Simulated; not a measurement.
# Deformation potentials of Bi2Te2PbS2 (R-3m) by GW, part 2 of 4

Aim: how the gap of Bi2Te2PbS2 (R-3m) follows strain, by a semilocal functional, a hybrid and G0W0.

A semilocal functional, HSE06 and G0W0, plane waves, PAW. Known limits of the many-body steps: not at the basis limit; model gap, bands may invert with spin-orbit coupling; mesh may overstate the screening; no spin-orbit coupling.

So far. Step 4 (Unstrained: G0W0): The gap on the mesh goes from 0.34 eV to 0.63 eV, a correction of +0.29 eV. Between the two edge states, bare exchange in place of the xc potential would open the gap by 3.00 eV, and correlation takes back 2.70 eV. Step 5 (Unstrained: HSE06): The gap stands +0.40 eV against PBE.

### Step 6. Hydrostatic +0.5 %: relaxing the ions

This step: DFT, PBE, plane waves, PAW; PAW set soft_1.

The cell differs from the one that the last finished run ended in (a 13.695 → 13.763 Å, b 13.695 → 13.763 Å, c 13.695 → 13.763 Å).

input.yaml reads:

```yaml
crystal:
  lattice:
    - [2.14572525, 1.2388350507, 13.53831145]
    - [-2.14572525, 1.2388350507, 13.53831145]
    - [0.0, -2.4776701014, 13.53831145]
  atoms:
    - { symbol: Bi, position: [0.5814770146, 0.5814770146, 0.5814770146] }
    - { symbol: Bi, position: [0.4185229854, 0.4185229854, 0.4185229854] }
    - { symbol: Te, position: [0.8705969338, 0.8705969338, 0.8705969338] }
    - { symbol: Te, position: [0.1294030662, 0.1294030662, 0.1294030662] }
    - { symbol: Pb, position: [0.0, 0.0, 0.0] }
    - { symbol: S, position: [0.2914158069, 0.2914158069, 0.2914158069] }
    - { symbol: S, position: [0.7085841931, 0.7085841931, 0.7085841931] }
kpoints:
  mp_grid: { grid: [6, 6, 6] }
hamiltonian:
  xc: pbe
  pseudopotentials: { kind: paw, paw: { folder: soft_1 } }
scf:
  occupations: { method: fermi_dirac, width: 0.02 }
relax:
  f_tol: 0.01
```

The run is started by

```
$ dft run input.yaml --threads 2 --pin off --max-ram 92160MiB --backend cuda --events-out ev --progress --plain --runs-dir out --devices 1 --max-vram 13GiB
```

Numbers of over 12 decimals in the logs are rounded to 6 here.

Output:

```text
[...]
GPUs: using 1 of 1 available (devices: 1).
[...]
GPU FFT provider: cuFFT
GPU libraries: cuBLAS 13.8.2, cuFFT 12.4.0, cuSOLVER 12.3.4
Crystal: 7 atoms, lattice volume = 215.925 Å³
Basis set: ecut = 420 eV, 4191 PW (Γ), FFT grids on a1−a3, a2−a3, a3, exchange–correlation on 60×60×192 points (8 copies of the dense FFT grid, shifted against one another)
[...]
F+E_penalty+E_count = -52474.08440795 eV   max|allowed force component| = 5.707e-3 eV/Å
  atoms:
    - { symbol: Bi, position: [0.581920, 0.581920, 0.581920] }
    - { symbol: Bi, position: [0.418080, 0.418080, 0.418080] }
    - { symbol: Te, position: [0.871422, 0.871422, 0.871422] }
    - { symbol: Te, position: [0.128578, 0.128578, 0.128578] }
    - { symbol: Pb, position: [0, 0, 0] }
    - { symbol: S, position: [0.291639, 0.291639, 0.291639] }
    - { symbol: S, position: [0.708361, 0.708361, 0.708361] }
[key lines of the parts left out:]
SCF converged after 4 iterations
Free energy (F): -52474.084408 eV
Fermi energy:    8.320454 eV
```

Wall time 29 s (1 × NVIDIA H100 80GB HBM3 (shared by 6 runs) with 2 threads of AMD EPYC 7R13 (Zen 3), shared host); peak memory 1 GiB.

The steps of the relaxation:

```
step  energy less that of the first step (eV)  largest force component (eV/Å)
   1                                   0.0000                          0.1153
   2                                  -0.0020                          0.0799
   3                                  -0.0031                          0.0057
   4                                  -0.0031                          0.0057
```

Forces are held to the 12 operations that the run works with; a distortion that breaks them can't arise in this run.

The atoms that moved most (Å):

```csv
atom,dx,dy,dz,length
Te4,0.000,0.000,-0.034,0.034
Te3,0.000,0.000,0.034,0.034
Bi1,0.000,0.000,0.018,0.018
Bi2,0.000,0.000,-0.018,0.018
S7,0.000,0.000,-0.009,0.009
S6,0.000,0.000,0.009,0.009
```

### Step 7. Hydrostatic +0.5 %: PBE

input.yaml reads:

```yaml
crystal:
  lattice:
    - [2.14572525, 1.2388350507, 13.53831145]
    - [-2.14572525, 1.2388350507, 13.53831145]
    - [0.0, -2.4776701014, 13.53831145]
  atoms:
    - { symbol: Bi, position: [0.58192017, 0.58192017, 0.58192017] }
    - { symbol: Bi, position: [0.41807983, 0.41807983, 0.41807983] }
    - { symbol: Te, position: [0.8714224018, 0.8714224018, 0.8714224018] }
    - { symbol: Te, position: [0.1285775982, 0.1285775982, 0.1285775982] }
    - { symbol: Pb, position: [0.0, 0.0, 0.0] }
    - { symbol: S, position: [0.2916393354, 0.2916393354, 0.2916393354] }
    - { symbol: S, position: [0.7083606646, 0.7083606646, 0.7083606646] }
kpoints:
  mp_grid: { grid: [6, 6, 6] }
  band_path:
    path:
      - [0.0, 0.0, 0.0]
      - [0.5, 0.5, 0.5]
      - [0.82775112, 0.17224888, 0.5]
      - [0.5, -0.17224888, 0.17224888]
      - [0.5, 0.0, 0.0]
      - [0.33612444, -0.33612444, 0.0]
      - [0.66387556, 0.0, 0.33612444]
      - [0.5, 0.0, 0.5]
    npoints: 1
hamiltonian:
  xc: pbe
  pseudopotentials: { kind: paw, paw: { folder: soft_1 } }
scf:
  occupations: { method: fermi_dirac, width: 0.02 }
  n_extra_bands: 6
output:
  eigenvalues: true
  forces: true
  stress: true
  write_density: true
  write_potential: true
  elf: true
  volumetric_format: npy
```

Output:

```text
[...]
GPUs: using 1 of 1 available (devices: 1).
[...]
GPU FFT provider: cuFFT
GPU libraries: cuBLAS 13.8.2, cuFFT 12.4.0, cuSOLVER 12.3.4
Crystal: 7 atoms, lattice volume = 215.925 Å³
Basis set: ecut = 420 eV, 4191 PW (Γ), FFT grids on a1−a2, a2, −a2+a3, exchange–correlation on 60×192×60 points (8 copies of the dense FFT grid, shifted against one another)
[...]
k-point 0: bands = [... 40 lower, 7.2977, 7.3098, 7.3098, 7.7348, 8.9439, 9.4548, 9.7610, 9.7610, ... 2 higher]
  k-point 1: bands = [... 40 lower, 6.9672, 7.2347, 7.4171, 7.8240, 9.1716, 9.9298, 9.9730, 10.3446, ... 2 higher]
  k-point 2: bands = [... 40 lower, 6.7451, 6.8792, 6.9444, 7.4289, 9.6154, 10.0701, 10.4005, 10.7929, ... 2 higher]
  k-point 31: bands = [... 40 lower, 7.1593, 7.3690, 7.3690, 8.1346, 8.5062, 9.5710, 9.5710, 9.6809, ... 2 higher]
[key lines of the parts left out:]
SCF converged after 9 iterations
Free energy (F): -52474.084408 eV
Fermi energy:    8.320439 eV
P = ⅓ Tr σ = 0.4084 GPa (4.084 kbar)
```

It took 12 s on 1 × NVIDIA H100 80GB HBM3 (shared by 6 runs) with 2 threads; peak memory 1.1 GiB; 18 s of CPU time.

This step gave:

```yaml
pressure: 0.4084 GPa
gap: 0.3716 eV
valence_top_at: T
conduction_bottom_at: T
least_direct_gap: 0.3716 eV
```

The gap is direct, at (0.500, 0.500, 0.500).

### Step 8. Hydrostatic +0.5 %: G0W0

This step: G0W0 on PBE, plane waves, PAW; PAW set soft_1.

input.yaml, the sections that differ from step 7:

```yaml
kpoints:
  mp_grid: { grid: [4, 4, 4] }
scf:
  occupations: { method: fixed }
gw:
  n_empty_bands: 800
  ecut_chi: 140
  qp_bands: [v2, c2]
  qp_kpoints: band_edges
  screening: { model: contour_deformation }
# crystal, hamiltonian: as in step 7
# output: removed
```

Output:

```text
GPUs: using 1 of 1 available (devices: 1).
[...]
GPU FFT provider: cuFFT
GPU libraries: cuBLAS 13.8.2, cuFFT 12.4.0, cuSOLVER 12.3.4
Crystal: 7 atoms, lattice volume = 215.925 Å³
Basis set: ecut = 420 eV, 4191 PW (Γ)
Bands: 53, of which v1, the nominal top of the filled ones, is band 44 counted from 1 (43 counted from 0)
Symmetry: 12 space group operations
[...]
k-points: 13 of 64
[...]
1    46      9.8301    -9.6522    -3.3999   -12.9917  0.7604     9.7697     9.7696  root
[...]
12    43      7.3759   -15.7420     1.1966   -14.0721  0.7498     6.8706     6.9026  root
    12    44      8.1338   -15.1592     0.0211   -14.7246  0.7683     7.7237     7.7204  root
    12    45      8.5058    -9.4016    -2.8085   -12.0901  0.7920     8.3852     8.3858  root
    12    46      9.5727    -9.5171    -3.3258   -12.8060  0.7745     9.5357     9.5358  root
[key lines of the parts left out:]
SCF converged after 9 iterations
Free energy (F): -52474.091224 eV
Fermi energy:    8.133837 eV
```

Wall time 2 min (1 × NVIDIA H100 80GB HBM3 (shared by 6 runs) with 2 threads); peak memory 3.5 GiB.

Numbers from this step:

```yaml
bands_summed: 844
rpa_eps_infinity_on_this_mesh_eigenvalues: 19.80, 19.80, 24.90
plane_waves_in_the_screening_matrix: 795
g0w0_gap_on_the_mesh: 0.6655 eV
k_of_the_valence_top: -0.5, -0.5, -0.5
k_of_the_conduction_bottom: -0.5, -0.5, -0.5
starting_gap_on_the_mesh: 0.3720 eV
least_direct_g0w0_gap_on_the_computed_points: 0.6655 eV
```

The gap on the mesh goes from 0.37 eV to 0.67 eV, a correction of +0.29 eV. Between the two edge states, bare exchange in place of the xc potential would open the gap by 3.12 eV, and correlation takes back 2.83 eV.

### Step 9. Hydrostatic +0.5 %: HSE06

This step: DFT, HSE06, plane waves, PAW; PAW set soft_1.

input.yaml, as its differences from that of step 8:

```diff
@@ -15,4 +15,15 @@
   mp_grid: { grid: [4, 4, 4] }
+  band_path:
+    path:
+      - [0.0, 0.0, 0.0]
+      - [0.5, 0.5, 0.5]
+      - [0.82775112, 0.17224888, 0.5]
+      - [0.5, -0.17224888, 0.17224888]
+      - [0.5, 0.0, 0.0]
+      - [0.33612444, -0.33612444, 0.0]
+      - [0.66387556, 0.0, 0.33612444]
+      - [0.5, 0.0, 0.5]
+    npoints: 1
 hamiltonian:
-  xc: pbe
+  xc: hse06
   pseudopotentials: { kind: paw, paw: { folder: soft_1 } }
@@ -20,7 +31,4 @@
   occupations: { method: fixed }
-gw:
-  n_empty_bands: 800
-  ecut_chi: 140
-  qp_bands: [v2, c2]
-  qp_kpoints: band_edges
-  screening: { model: contour_deformation }
+  n_extra_bands: 6
+output:
+  eigenvalues: true
```

Output:

```text
[...]
GPUs: using 1 of 1 available (devices: 1).
[...]
GPU FFT provider: cuFFT
GPU libraries: cuBLAS 13.8.2, cuFFT 12.4.0, cuSOLVER 12.3.4
Crystal: 7 atoms, lattice volume = 215.925 Å³
Basis set: ecut = 420 eV, 4191 PW (Γ), FFT grids on a1−a3, a2−a3, a3
Bands: 50, of which v1, the nominal top of the filled ones, is band 44 counted from 1 (43 counted from 0)
Symmetry: 12 space group operations
[...]
k-points: 13 of 64
[...]
Fermi energy:    7.842486 eV
[...]
--- Band table (eV; the first three rows and the last of 13) ---
  k-point 0: bands = [... 40 lower, 6.8718, 6.8718, 6.9571, 7.4765, 9.0141, 9.5979, 9.9041, 9.9041, ... 2 higher]
  k-point 1: bands = [... 40 lower, 6.3501, 6.5535, 6.9390, 7.2821, 9.6116, 9.9906, 10.3739, 10.9502, ... 2 higher]
  k-point 2: bands = [... 40 lower, 6.1467, 6.2098, 6.3602, 7.0103, 9.6924, 10.2146, 10.4256, 10.7254, ... 2 higher]
  k-point 12: bands = [... 40 lower, 6.7041, 6.9234, 6.9234, 7.8425, 8.6191, 9.6987, 9.6987, 9.8438, ... 2 higher]
[key lines of the parts left out:]
Free energy (F): -52494.444283 eV
```

The job ended after 66 s (1 × NVIDIA H100 80GB HBM3 (shared by 6 runs) with 2 threads; peak memory 2.1 GiB; 93 s of CPU time).

Numbers from this step:

| Item | Value |
| --- | --- |
| gap | 0.7766 eV |
| valence top at | T |
| conduction bottom at | T |
| least direct gap | 0.7766 eV |

The gap stands +0.41 eV against PBE.

### Step 10. Hydrostatic -1.0 %: relaxing the ions

This step: DFT, PBE, plane waves, PAW; PAW set soft_1.

The cell differs from the one that the last finished run ended in (a 13.763 → 13.558 Å, b 13.763 → 13.558 Å, c 13.763 → 13.558 Å).

input.yaml reads:

```yaml
crystal:
  lattice:
    - [2.1136995, 1.2203449753, 13.3362471]
    - [-2.1136995, 1.2203449753, 13.3362471]
    - [0.0, -2.4406899506, 13.3362471]
  atoms:
    - { symbol: Bi, position: [0.5814770146, 0.5814770146, 0.5814770146] }
    - { symbol: Bi, position: [0.4185229854, 0.4185229854, 0.4185229854] }
    - { symbol: Te, position: [0.8705969338, 0.8705969338, 0.8705969338] }
    - { symbol: Te, position: [0.1294030662, 0.1294030662, 0.1294030662] }
    - { symbol: Pb, position: [0.0, 0.0, 0.0] }
    - { symbol: S, position: [0.2914158069, 0.2914158069, 0.2914158069] }
    - { symbol: S, position: [0.7085841931, 0.7085841931, 0.7085841931] }
kpoints:
  mp_grid: { grid: [6, 6, 6] }
hamiltonian:
  xc: pbe
  pseudopotentials: { kind: paw, paw: { folder: soft_1 } }
scf:
  occupations: { method: fermi_dirac, width: 0.02 }
relax:
  f_tol: 0.01
output:
  write_density: true
  write_potential: true
  elf: true
  volumetric_format: npy
```

Output:

```text
[...]
GPUs: using 1 of 1 available (devices: 1).
[...]
GPU FFT provider: cuFFT
GPU libraries: cuBLAS 13.8.2, cuFFT 12.4.0, cuSOLVER 12.3.4
Crystal: 7 atoms, lattice volume = 206.401 Å³
Basis set: ecut = 420 eV, 3999 PW (Γ), FFT grids on a1−a2, a2, −a2+a3, exchange–correlation on 60×192×60 points (8 copies of the dense FFT grid, shifted against one another)
[...]
F+E_penalty+E_count = -52474.01157502 eV   max|allowed force component| = 3.324e-3 eV/Å
  atoms:
    - { symbol: Bi, position: [0.580693, 0.580693, 0.580693] }
    - { symbol: Bi, position: [0.419307, 0.419307, 0.419307] }
    - { symbol: Te, position: [0.869054, 0.869054, 0.869054] }
    - { symbol: Te, position: [0.130946, 0.130946, 0.130946] }
    - { symbol: Pb, position: [0, 0, 0] }
    - { symbol: S, position: [0.291029, 0.291029, 0.291029] }
    - { symbol: S, position: [0.708971, 0.708971, 0.708971] }
[key lines of the parts left out:]
SCF converged after 6 iterations
Free energy (F): -52474.011575 eV
Fermi energy:    9.097488 eV
```

Elapsed: 29 s, on 1 × NVIDIA H100 80GB HBM3 (shared by 6 runs) with 2 threads; peak memory 1.2 GiB; 47 s of CPU time.

Step by step:

```
step  energy less that of the first step (eV)  largest force component (eV/Å)
   1                                   0.0000                          0.2450
   2                                  -0.0016                          0.2328
   3                                  -0.0110                          0.0213
   4                                  -0.0114                          0.0185
   5                                  -0.0116                          0.0033
```

The run keeps the 12 symmetry operations that it works with, so distortions that break them were not tested.

The atoms that moved most (Å):

```csv
atom,dx,dy,dz,length
Te4,0.000,0.000,0.062,0.062
Te3,0.000,0.000,-0.062,0.062
Bi2,0.000,0.000,0.031,0.031
Bi1,0.000,0.000,-0.031,0.031
S7,0.000,0.000,0.015,0.015
S6,0.000,0.000,-0.015,0.015
```

### Step 11. Hydrostatic -1.0 %: PBE

input.yaml reads:

```yaml
crystal:
  lattice:
    - [2.1136995, 1.2203449753, 13.3362471]
    - [-2.1136995, 1.2203449753, 13.3362471]
    - [0.0, -2.4406899506, 13.3362471]
  atoms:
    - { symbol: Bi, position: [0.5806929693, 0.5806929693, 0.5806929693] }
    - { symbol: Bi, position: [0.4193070307, 0.4193070307, 0.4193070307] }
    - { symbol: Te, position: [0.8690537018, 0.8690537018, 0.8690537018] }
    - { symbol: Te, position: [0.1309462982, 0.1309462982, 0.1309462982] }
    - { symbol: Pb, position: [0.0, 0.0, 0.0] }
    - { symbol: S, position: [0.2910293781, 0.2910293781, 0.2910293781] }
    - { symbol: S, position: [0.7089706219, 0.7089706219, 0.7089706219] }
kpoints:
  mp_grid: { grid: [6, 6, 6] }
  band_path:
    path:
      - [0.0, 0.0, 0.0]
      - [0.5, 0.5, 0.5]
      - [0.82775112, 0.17224888, 0.5]
      - [0.5, -0.17224888, 0.17224888]
      - [0.5, 0.0, 0.0]
      - [0.33612444, -0.33612444, 0.0]
      - [0.66387556, 0.0, 0.33612444]
      - [0.5, 0.0, 0.5]
    npoints: 1
hamiltonian:
  xc: pbe
  pseudopotentials: { kind: paw, paw: { folder: soft_1 } }
scf:
  occupations: { method: fermi_dirac, width: 0.02 }
  n_extra_bands: 6
output:
  eigenvalues: true
  forces: true
  stress: true
```

Output:

```text
[...]
GPUs: using 1 of 1 available (devices: 1).
[...]
GPU FFT provider: cuFFT
GPU libraries: cuBLAS 13.8.2, cuFFT 12.4.0, cuSOLVER 12.3.4
Crystal: 7 atoms, lattice volume = 206.401 Å³
Basis set: ecut = 420 eV, 3999 PW (Γ), FFT grids on a1−a3, a2−a3, a3, exchange–correlation on 60×60×192 points (8 copies of the dense FFT grid, shifted against one another)
[...]
k-point 0: bands = [... 40 lower, 8.0212, 8.0278, 8.0278, 8.4546, 9.8086, 10.2194, 10.4829, 10.4829, ... 2 higher]
  k-point 1: bands = [... 40 lower, 7.5603, 7.9324, 8.0936, 8.5608, 9.8806, 10.5740, 10.6797, 11.1081, ... 2 higher]
  k-point 2: bands = [... 40 lower, 7.3503, 7.4923, 7.5802, 8.0405, 10.3642, 10.7698, 11.0501, 11.4528, ... 2 higher]
  k-point 31: bands = [... 40 lower, 7.7953, 8.0864, 8.0864, 8.9592, 9.2358, 10.2162, 10.2162, 10.5173, ... 2 higher]
[key lines of the parts left out:]
SCF converged after 9 iterations
Free energy (F): -52474.011575 eV
Fermi energy:    9.097483 eV
P = ⅓ Tr σ = 2.1336 GPa (21.336 kbar)
```

It took 10 s on 1 × NVIDIA H100 80GB HBM3 (shared by 6 runs) with 2 threads; peak memory 0.97 GiB; 17 s of CPU time.

Numbers from this step:

| Property | Result |
| --- | --- |
| pressure | 2.134 GPa |
| gap | 0.2766 eV |
| valence top at | T |
| conduction bottom at | T |
| least direct gap | 0.2766 eV |

The gap is direct, at (0.500, 0.500, 0.500).

### Step 12. Hydrostatic -1.0 %: G0W0

This step: G0W0 on PBE, plane waves, PAW; PAW set soft_1.

input.yaml, the sections that differ from step 11:

```yaml
kpoints:
  mp_grid: { grid: [4, 4, 4] }
scf:
  occupations: { method: fixed }
gw:
  n_empty_bands: 800
  ecut_chi: 140
  qp_bands: [v2, c2]
  qp_kpoints: band_edges
  screening: { model: contour_deformation }
# crystal, hamiltonian: as in step 11
# output: removed
```

Output:

```text
GPUs: using 1 of 1 available (devices: 1).
[...]
GPU FFT provider: cuFFT
GPU libraries: cuBLAS 13.8.2, cuFFT 12.4.0, cuSOLVER 12.3.4
Crystal: 7 atoms, lattice volume = 206.401 Å³
Basis set: ecut = 420 eV, 3999 PW (Γ)
Bands: 53, of which v1, the nominal top of the filled ones, is band 44 counted from 1 (43 counted from 0)
Symmetry: 12 space group operations
[...]
k-points: 13 of 64
[...]
11    46     10.6019    -9.6180    -3.4381   -13.0228  0.7793    10.5687    10.5686  root
    12    43      8.0919   -15.7932     1.1413   -14.1826  0.7532     7.5927     7.6226  root
    12    44      8.9567   -15.1213    -0.2810   -14.9813  0.7718     8.5727     8.5357  root ?
    12    45      9.2361    -9.6603    -2.7336   -12.2672  0.7926     9.1091     9.1094  root
    12    46     10.2173    -9.6136    -3.3423   -12.9043  0.7757    10.1658    10.1658  root
[key lines of the parts left out:]
SCF converged after 9 iterations
Free energy (F): -52474.018110 eV
Fermi energy:    8.956652 eV
```

Elapsed: 2.7 min, on 1 × NVIDIA H100 80GB HBM3 (shared by 6 runs) with 2 threads; peak memory 3.4 GiB.

Numbers from this step:

```
bands summed                                 : 844
RPA ε∞ on this mesh (eigenvalues)            : 21.43, 21.43, 48.16
plane waves in the screening matrix          : 751
G0W0 gap on the mesh                         : 0.5738 eV
k of the valence top                         : -0.5, -0.5, -0.5
k of the conduction bottom                   : -0.5, -0.5, -0.5
starting gap on the mesh                     : 0.2794 eV
least direct G0W0 gap on the computed points : 0.5738 eV
```

The gap on the mesh goes from 0.28 eV to 0.57 eV, a correction of +0.29 eV. The program marks an edge row as in doubt. Between the two edge states, bare exchange in place of the xc potential would open the gap by 2.75 eV, and correlation takes back 2.45 eV.

### Step 13. Hydrostatic -1.0 %: HSE06

This step: DFT, HSE06, plane waves, PAW; PAW set soft_1.

input.yaml, as its differences from that of step 12:

```diff
@@ -15,4 +15,15 @@
   mp_grid: { grid: [4, 4, 4] }
+  band_path:
+    path:
+      - [0.0, 0.0, 0.0]
+      - [0.5, 0.5, 0.5]
+      - [0.82775112, 0.17224888, 0.5]
+      - [0.5, -0.17224888, 0.17224888]
+      - [0.5, 0.0, 0.0]
+      - [0.33612444, -0.33612444, 0.0]
+      - [0.66387556, 0.0, 0.33612444]
+      - [0.5, 0.0, 0.5]
+    npoints: 1
 hamiltonian:
-  xc: pbe
+  xc: hse06
   pseudopotentials: { kind: paw, paw: { folder: soft_1 } }
@@ -20,7 +31,4 @@
   occupations: { method: fixed }
-gw:
-  n_empty_bands: 800
-  ecut_chi: 140
-  qp_bands: [v2, c2]
-  qp_kpoints: band_edges
-  screening: { model: contour_deformation }
+  n_extra_bands: 6
+output:
+  eigenvalues: true
```

Output:

```text
[...]
GPUs: using 1 of 1 available (devices: 1).
[...]
GPU FFT provider: cuFFT
GPU libraries: cuBLAS 13.8.2, cuFFT 12.4.0, cuSOLVER 12.3.4
Crystal: 7 atoms, lattice volume = 206.401 Å³
Basis set: ecut = 420 eV, 3999 PW (Γ), FFT grids on a1−a3, a2−a3, a3
Bands: 50, of which v1, the nominal top of the filled ones, is band 44 counted from 1 (43 counted from 0)
Symmetry: 12 space group operations
[...]
k-points: 13 of 64
[...]
Fermi energy:    8.702188 eV
[...]
--- Band table (eV; the first three rows and the last of 13) ---
  k-point 0: bands = [... 40 lower, 7.5991, 7.5991, 7.7051, 8.2367, 9.8823, 10.3737, 10.6317, 10.6317, ... 2 higher]
  k-point 1: bands = [... 40 lower, 6.9238, 7.2336, 7.5943, 7.9722, 10.3533, 10.6606, 11.0143, 11.6976, ... 2 higher]
  k-point 2: bands = [... 40 lower, 6.7248, 6.7591, 7.0645, 7.6750, 10.2554, 10.8687, 11.1107, 11.4195, ... 2 higher]
  k-point 12: bands = [... 40 lower, 7.3391, 7.6504, 7.6504, 8.7022, 9.3566, 10.3424, 10.3424, 10.6943, ... 2 higher]
[key lines of the parts left out:]
Free energy (F): -52494.416595 eV
```

It took 69 s on 1 × NVIDIA H100 80GB HBM3 (shared by 6 runs) with 2 threads; peak memory 2 GiB; 98 s of CPU time.

This step gave:

```yaml
gap: 0.6544 eV
valence_top_at: T
conduction_bottom_at: T
least_direct_gap: 0.6544 eV
```

The gap stands +0.38 eV against PBE.

(Part 2 of 4 ends here.)

[Paths, hosts, dates, memory and timing lines, banners, echoed tables and standing remarks are left out of the program output.]

[Logs are printed without paths, hosts, clocks, repeated set-up lines and the standing remarks that a program may print on its own settings, such as how far it seeks lower states.]

[Runs of the session that timed out or met a known fault of the program may be left out.]

[Cells called generated may have been cut or substituted from an entry of the Crystallography Open Database or the Materials Project.]

[Hosts, paths, dates, database ids (printed as entryN), source tags and the programs' standing remarks are cut or masked in the printed files.]
